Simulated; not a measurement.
# Charge state 0 of Mg_Al-H in AlN (P6_3mc), part 2 of 2

How does the lattice of AlN (P6_3mc) respond to Mg_Al-H at charge 0, and which states lie at the filling edge? The model is a cell of 96 host atoms with 1 Mg put on a site of the host and 1 H added.

Plane-wave PAW DFT, PBEsol; relaxation and single points of a defect supercell.

So far. Step 2 (Relaxing the atoms, PBEsol): Neighbours of the added atoms: H97: N82 1.05, Al76 2.00, Al30 2.00 Å.

## Step 3: Single point

Level of this step: plane-wave PAW DFT, PBEsol; single point of a neutral defect supercell on the structure relaxed with PBEsol.

This run also reports how far each state near the gap is spread.

Input file q0.point/input.yaml:

```yaml
crystal:
  checkpoint: "../q0.relax_smeared.run"
  host: checkpoint
basis:
  ecutwfc: 420
  xc_grid: 2
hamiltonian:
  xc: pbesol
kpoints:
  mp_grid: { grid: [1, 1, 1] }
scf:
  occupations: { method: fermi_dirac, width: 0.01 }
  max_iter: 80
output:
  forces: true
  eigenvalues: true
  charged_corrections:
    epsilon: [4.5, 4.5, 4.73]
    static_epsilon: [8.21, 8.21, 9.77]
    defect_position: [0.5, 0.666667, 0.4395]
  eigenstates: { localisation: true }
  populations: true
  band_densities: [{ bands: [v1, v1] }, { bands: [c1, c1] }]
  write_density: true
  write_potential: true
  volumetric_format: npy
checkpoint:
  read: "../q0.relax_smeared.run"
  write: "../q0.point.run"
  compress: false
  write_wavefunctions: false
  write_every: 100000
```

The run is started by

```sh
$ dft run input.yaml --threads 4 --pin off --max-ram 7536MiB --backend cpu --events-out ev --progress --plain --runs-dir out
```

Numbers of over 12 decimals in the logs are rounded to 6 here.

Log:

```text
[...]
Warning: at least one further symmetry operation maps every atom of the structure, as the run holds it, onto an atom to within 2.85e-5 (fractional), and is not used: no operation is sought that the atoms, as the run holds them, miss by more than 2.00e-5, [...]
crystal.checkpoint: the structure is that of <dir>, a `relax` run, at its step 7: its result, under pbesol at a charge of 0 e; 97 atoms read, 0 with a starting moment; crystal.structure_sha256 for this input is
[...]
Crystal: 97 atoms, lattice volume = 1004.303 Å³
Basis set: ecut = 420 eV, 19593 PW (Γ), exchange–correlation on 150×150×144 points (8 copies of the dense FFT grid, shifted against one another)
Bands: 293, of which v1, the nominal top of the filled ones, is band 196 counted from 1 (195 counted from 0)
Symmetry: 1 space group operations
[...]
k-points: 1
[...]
SCF iter   1: F=—  HF=-44886.457374 eV  |F-HF|=—  |Δ(HF+E_count)|=         —  Δρ=1.39e-6  dr2=2.07e-8  ethr=1.67e-11  ⟨swp⟩=4.0  Hψ=682  notcnv=0
[...]
SCF iter   2: F=-44886.457374 eV  HF=-44886.457374 eV  |F-HF|=5.24e-10  |Δ(HF+E_count)|=   3.99e-9  Δρ=4.23e-7  dr2=2.19e-9  ethr=5.29e-12  ⟨swp⟩=7.0  Hψ=1356  notcnv=0
SCF 1 converged in 2 iterations: F = -44886.457374 eV  dr2 = 2.19e-9
[...]
SCF converged after 2 iterations
Free energy (F): -44886.457374 eV
[...]
Internal energy: -44886.457374 eV  (E = F + TS)
E sigma→0 (E₀):  -44886.457374 eV
Fermi energy:    9.147093 eV
[...]
--- Forces (eV/Å), atoms counted from 1 ---
  atom   1  Al     0.00007132     0.00036838    -0.00036201
  atom   2  Al    -0.00006120    -0.00003671    -0.00003991
  [... 27 atoms left out ...]
  atom  30  Al     0.00087265    -0.00130395     0.00012977
  [... 2 atoms left out ...]
  atom  33  N     -0.00030226    -0.00086568     0.00020285
  [... 39 atoms left out ...]
  atom  73  Al    -0.00187246    -0.00146003    -0.00577639
  [... 2 atoms left out ...]
  atom  76  Al    -0.00060354     0.00108627     0.00002180
  atom  77  Mg    -0.00110970    -0.00074080     0.00078046
  [... 1 atom left out ...]
  atom  79  N     -0.00089452     0.00012181     0.00012921
  atom  80  N      0.00153738     0.00081922    -0.00017632
  [... 1 atom left out ...]
  atom  82  N     -0.00311388    -0.00131158     0.00057027
  [... 8 atoms left out ...]
  atom  91  N      0.00000198    -0.00015077    -0.00002214
  [... 5 atoms left out ...]
  atom  97  H      0.00353286     0.00175132     0.00255829
  max |Σ_I F_I| component: 2.15e-4 eV/Å
--- Band table (eV) ---
[...]
--- Löwdin populations: 97 sites ---
  site symbol       q [e]
     0     Al      1.9211
     1     Al      1.9213
  [... 27 atoms left out ...]
    29     Al      1.9329
  [... 2 atoms left out ...]
    32      N      6.0168
  [... 39 atoms left out ...]
    72     Al      1.9426
  [... 2 atoms left out ...]
    75     Al      1.9329
    76     Mg      8.3764
  [... 1 atom left out ...]
    78      N      6.0168
    79      N      6.0184
  [... 1 atom left out ...]
    81      N      5.9939
  [... 8 atoms left out ...]
    90      N      6.0132
  [... 5 atoms left out ...]
    96      H      0.7050
  spilling = 0.008140 (of n_electrons = 392.000000)
--- Band densities, each state counted as filled ---
  window                                       electrons  max residual (eV)  cut levels
  bands: [v1, v1]                               2.000000            4.7e-10           0
  bands: [c1, c1]                               2.000000             1.3e-5           0
```

It took 3.4 s on 4 threads of Intel Xeon 6975P-C (Granite Rapids), shared host; peak memory 1.2 GiB; 12 s of CPU time.

States next to the filling edge at the first k-point, on the run's own zero (eigenstates.tsv). The participation number counts the atoms that a state is spread over, of 97; bands count from 0.

| spin | band | energy (eV) | occupation | participation | largest share on | share |
| --- | --- | --- | --- | --- | --- | --- |
| both | 190 | 6.557 | 2.00 | 39.5 | N83 | 0.06 |
| both | 191 | 6.753 | 2.00 | 38.3 | N83 | 0.07 |
| both | 192 | 6.795 | 2.00 | 19.8 | N92 | 0.19 |
| both | 193 | 6.854 | 2.00 | 50.3 | N92 | 0.05 |
| both | 194 | 6.979 | 2.00 | 13.3 | N83 | 0.18 |
| both | 195 | 7.145 | 2.00 | 31.5 | N92 | 0.11 |
| both | 196 | 11.149 | 0.00 | 94.9 | H97 | 0.01 |
| both | 197 | 11.884 | 0.00 | 68.3 | H97 | 0.06 |
| both | 198 | 11.972 | 0.00 | 88.5 | Al30 | 0.02 |
| both | 199 | 12.149 | 0.00 | 80.1 | H97 | 0.03 |
| both | 200 | 12.223 | 0.00 | 88.4 | Al16 | 0.02 |

Under PBEsol at the zone centre alone, the highest filled state is spread over 31 of 97 atoms, and the lowest empty one, 4.00 eV above it, is spread over 95 of 97 atoms.

Löwdin populations of the atoms near the centre, and their excess over far atoms of the same element, which can also hold differences between inequivalent host sites (the log counts sites from 0):

| atom | distance from the centre (Å) | electrons | excess |
| --- | --- | --- | --- |
| N82 | 0.27 | 5.994 | -0.019 |
| H97 | 1.32 | 0.705 | - |
| Mg77 | 1.87 | 8.376 | - |
| Al76 | 2.01 | 1.933 | 0.010 |
| Al30 | 2.02 | 1.933 | 0.010 |
| Al73 | 2.05 | 1.943 | 0.020 |
| N79 | 3.08 | 6.017 | 0.004 |
| N33 | 3.09 | 6.017 | 0.004 |

Smooth density of the highest filled band in the ac plane at fractional y = 0.667, through the centre, with atoms of Al and N and Mg and H within 0.45 Å of it.

Ten steps, logarithmic in the rise over the least value, from '_' (0.00 Å⁻³) to '@' (0.27 Å⁻³), each cell a mean:
```
**==..________________..::==****::____________________..::++
**--..____________________..==##++::____________________..==
**==::____________________::++**++::____________________::++
==--..____________________..----::__..::::..____________..--
....____......______________....__::==++++==::..__________..
______..----::..________________..--**%%%%**--..____________
______..==++::..__________________::++%%@@++::______________
______..--==::__________________....==%%@@##--..____________
______..--==--..________________..--++%%%%##==..____________
______..::::::..________________..::==++**++--..____________
....______..______________________..::::::::..____________..
==--..__________________..::::..__________..____________..--
**--..__________________..--==::______::--........______..==
++::______________________::==::________..__..__________..==
**==..____________________::==--..______________________::++
--::..____________________..::::..______________________..--
....________________________..________......______________..
______..::::..______________________..::--::________________
______..--==::______________________..--==::________________
________::--..________________________--==::________________
______..::--::______________________..--==--..______________
________..::..______________________..::::..________________
....____________________..::::::..______..________________..
==--..________________..::--++++::____________________..::==
```
Columns run along a (10.8 Å), rows up along c (10.0 Å). Atoms in or near the plane, at fractional coordinates: Al at (0.00, 0.25), Al at (0.17, 0.50), N at (0.17, 0.19), N at (0.00, 0.44), Al at (0.00, 0.75), Al at (0.17, 0.00), N at (0.17, 0.69), N at (0.00, 0.94), Al at (0.50, 0.23), Mg at (0.67, 0.50), N at (0.67, 0.19), N at (0.48, 0.43), Al at (0.50, 0.75), Al at (0.67, 0.00) and more.

Smooth density of the lowest empty band in the ac plane at fractional y = 0.667, through the centre, with atoms of Al and N and Mg and H within 0.45 Å of it.

Values in units of 1e-2 Å⁻³, 13 rows by 16 columns, each cell a mean:
```
1.7 0.1 0.1 0.1 0.2 0.2 0.1 1.1 1.6 0.1 0.1 0.1 0.2 0.2 0.1 0.9
0.4 0.1 0.2 0.2 0.3 0.4 0.2 0.2 0.4 0.1 0.2 0.2 0.3 0.3 0.2 0.2
0.1 0.1 0.1 0.1 0.4 0.6 0.5 0.2 0.1 0.0 0.1 0.1 0.3 0.5 0.4 0.2
0.1 0.1 1.3 0.8 0.1 0.3 0.3 0.2 0.1 0.2 1.4 0.5 0.1 0.3 0.2 0.1
0.2 0.1 0.8 0.5 0.1 0.2 0.2 0.3 0.4 0.1 0.9 0.4 0.1 0.2 0.2 0.2
0.1 0.1 0.1 0.1 0.2 0.2 0.2 0.2 0.3 0.3 0.1 0.0 0.2 0.3 0.2 0.1
0.9 0.1 0.1 0.1 0.2 0.2 0.1 0.9 0.2 0.2 0.2 0.1 0.1 0.2 0.1 0.5
1.3 0.1 0.2 0.3 0.4 0.8 0.5 2.5 0.8 0.1 0.2 0.1 0.2 0.2 0.1 0.7
0.1 0.1 0.1 0.3 0.7 1.2 0.6 0.2 0.1 0.2 0.2 0.2 0.3 0.4 0.3 0.1
0.1 0.1 0.6 0.4 0.4 0.8 0.6 0.2 0.1 0.1 0.5 0.2 0.2 0.3 0.3 0.1
0.2 0.1 1.5 1.4 0.1 0.3 0.2 0.2 0.1 0.2 1.8 0.8 0.1 0.2 0.2 0.2
0.2 0.2 0.1 0.1 0.1 0.2 0.2 0.2 0.2 0.1 0.2 0.1 0.1 0.2 0.2 0.2
0.2 0.1 0.1 0.1 0.2 0.3 0.1 0.1 0.2 0.1 0.1 0.1 0.3 0.3 0.2 0.1
```
Columns run along a (10.8 Å), rows up along c (10.0 Å). Atoms in or near the plane, at fractional coordinates: Al at (0.00, 0.25), Al at (0.17, 0.50), N at (0.17, 0.19), N at (0.00, 0.44), Al at (0.00, 0.75), Al at (0.17, 0.00), N at (0.17, 0.69), N at (0.00, 0.94), Al at (0.50, 0.23), Mg at (0.67, 0.50), N at (0.67, 0.19), N at (0.48, 0.43), Al at (0.50, 0.75), Al at (0.67, 0.00) and more.

Electrostatic potential energy in the ac plane at fractional y = 0.667, through the centre, with atoms of Al and N and Mg and H within 0.45 Å of it. With pseudopotentials it is smooth inside the atoms' cores, unlike the true potential.

Values in eV, 13 rows by 16 columns, each cell a mean:
```
-39  -3  -4  -5   6  11  10 -27 -40  -2  -4  -5   6  11  10 -24
-11   8   6   7  10  11  10  -2  -8   8   6   7  10  11  11  -3
 -4   2   9  10  10  10   5  -5  -4   2   7   9  10  10   5  -5
 -2  -3 -31 -17  10  10   5  -5  -3  -4 -37 -18  10  11   5  -5
  2   5 -22 -10  11  11  10   5   3   7 -15  -3  11  12  10   4
 10   4  -4  -3   7  10  10  10  10   5 -11  -4   9  11  10  10
-17  -3   0  -5   4   9   6 -13  -2  -3 -48 -31   6  10  10  -8
-32   3  -2   0   9   1 -25 -42 -20   6  -6   0  10  11  10 -20
 -2   7  10  10  10   7   1  -2   0   7  10  10  11  11   9   0
 -1  -1  -6   1  10  10   4  -5  -2  -1  -5   0  10  10   4  -4
 -4   0 -40 -24  10  11   7  -5  -5  -2 -39 -26  10  11   8  -3
  9   8  -4   1  10  11  10   8   6   7  -3   1  10  11  11   9
  5   0  -2  -5   5  10  10   6   3   0  -3  -5   4  10  10   8
```
Columns run along a (10.8 Å; values clipped at the 3rd and 97th percentile), rows up along c (10.0 Å). Atoms in or near the plane, at fractional coordinates: Al at (0.00, 0.25), Al at (0.17, 0.50), N at (0.17, 0.19), N at (0.00, 0.44), Al at (0.00, 0.75), Al at (0.17, 0.00), N at (0.17, 0.69), N at (0.00, 0.94), Al at (0.50, 0.23), Mg at (0.67, 0.50), N at (0.67, 0.19), N at (0.48, 0.43), Al at (0.50, 0.75), Al at (0.67, 0.00) and more.

From the caveats of place-levels on the PBEsol run of this state at the zone centre alone, each cut to its opening words:

- charge 0: its only k-point is the zone centre, where a defect's energies can be off by tenths of an eV or more
- charge 0: its displacements don't fall off away from the defect: farther atoms stand 0.012 Å off the host's places

## Step 4: Results

| Property | Result |
| --- | --- |
| charge | 0 |
| total moment | none, the run has no spin polarisation |
| energy gained in the first finished relaxation of this state as set up | 4.08 eV, from the start as set up |
| largest displacement from the places given at the start | 0.29 Å |
| atoms nearest to the centre | N 0.27, H 1.32, Mg 1.87, Al 2.01, Al 2.02, Al 2.05 Å |
| highest filled state at the first k-point | spread over 31 of 97 atoms |
| lowest empty state at the first k-point | 4.00 eV above it, spread over 95 of 97 atoms |

What this shows: At charge 0 the cell relaxes by 4.08 eV from its start (a figure that depends in part on that start) in its first finished relaxation; after the last one (PBEsol) atoms stand up to 0.29 Å from the places given at the start; at the first k-point the highest filled state is spread over 31 of 97 atoms and the lowest empty one lies 4.00 eV above it. place-levels (PBEsol) holds charge 0 at 0 μB. The energy fell by 4.081 eV from the randomly displaced start; against the sites as typed, H97 ends farthest off, by 0.29 Å, once the mean shift is taken out. Keep in mind: sampling at the zone centre alone can move energies of charged and open-shell states by tenths of an eV or more in cells of this size; PBEsol makes the gap too small and tends to spread out bound carriers.

[Logs are printed without paths, hosts, clocks, repeated set-up lines and the standing remarks that a program may print on its own settings, such as how far it seeks lower states.]

[Hosts, paths, dates, database ids (printed as entryN), source tags and the programs' standing remarks are cut or masked in the printed files.]

[A defect's name tells the site on which it was built; relaxed atoms can leave that site.]

[For some hosts the program warned that the k-mesh of the response run may be too coarse for force constants and the static dielectric constant; such warnings are not shown here.]
